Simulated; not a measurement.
Records of electronic-structure calculations.

```
TaN (P-6m2): phonons and vibrational spectra
1.0
     2.93608    0.00000    0.00000
    -1.46804    2.54272    0.00000
     0.00000    0.00000    2.88459
Ta N
1 1
Direct
  0.33333 0.66667 0.50000
  0.00000 0.00000 0.00000
# method: DFT r2SCAN, scalar-relativistic, plane waves, PAW
# program: unnamed code
# settings of one run: cutoff 500 eV, 16×16×16 k-mesh, 2×2×2 q-mesh, Methfessel-Paxton occupations, smearing width 0.15 eV
# cost: 2 runs, 8.1 min in all on 4 threads of Arm Neoverse V2, shared host (the runs of this entry)
# notes: The program’s warnings: eigensolver not converged and phonon interpolation lacks quadrupole term. With no gap, or one that is small against the smearing, the frequencies hang on the k mesh and the smearing, most of all near Kohn anomalies. Spin-orbit coupling is left out, which can matter for the heavy elements here. A phonon run warned that its eigensolver left some bands unconverged in a pass. The q mesh stands for a supercell only 5.8 Å across, so branches between the solved wavevectors are rough. These are harmonic frequencies at zero temperature: anharmonic shifts, linewidths and thermal expansion are left out.
# space group (within 0.01 Å): P-6m2
# volume per atom: 10.8 Å³
# electronic character: no gap on this mesh
# highest optical mode at the zone centre (no LO-TO term): 548 cm⁻¹
# lowest optical zone-centre mode: 530 cm⁻¹
# lowest mode on the q mesh (acoustic modes at Γ apart): 151 cm⁻¹
# highest frequency on the path or at a solved wavevector: 635 cm⁻¹
# imaginary modes on the 2×2×2 q mesh: none
```

[Logs are printed without paths, hosts, clocks, repeated set-up lines and the standing remarks that a program may print on its own settings, such as how far it seeks lower states.]

[Hosts, paths, dates, database ids (printed as entryN), source tags and the programs' standing remarks are cut or masked in the printed files.]
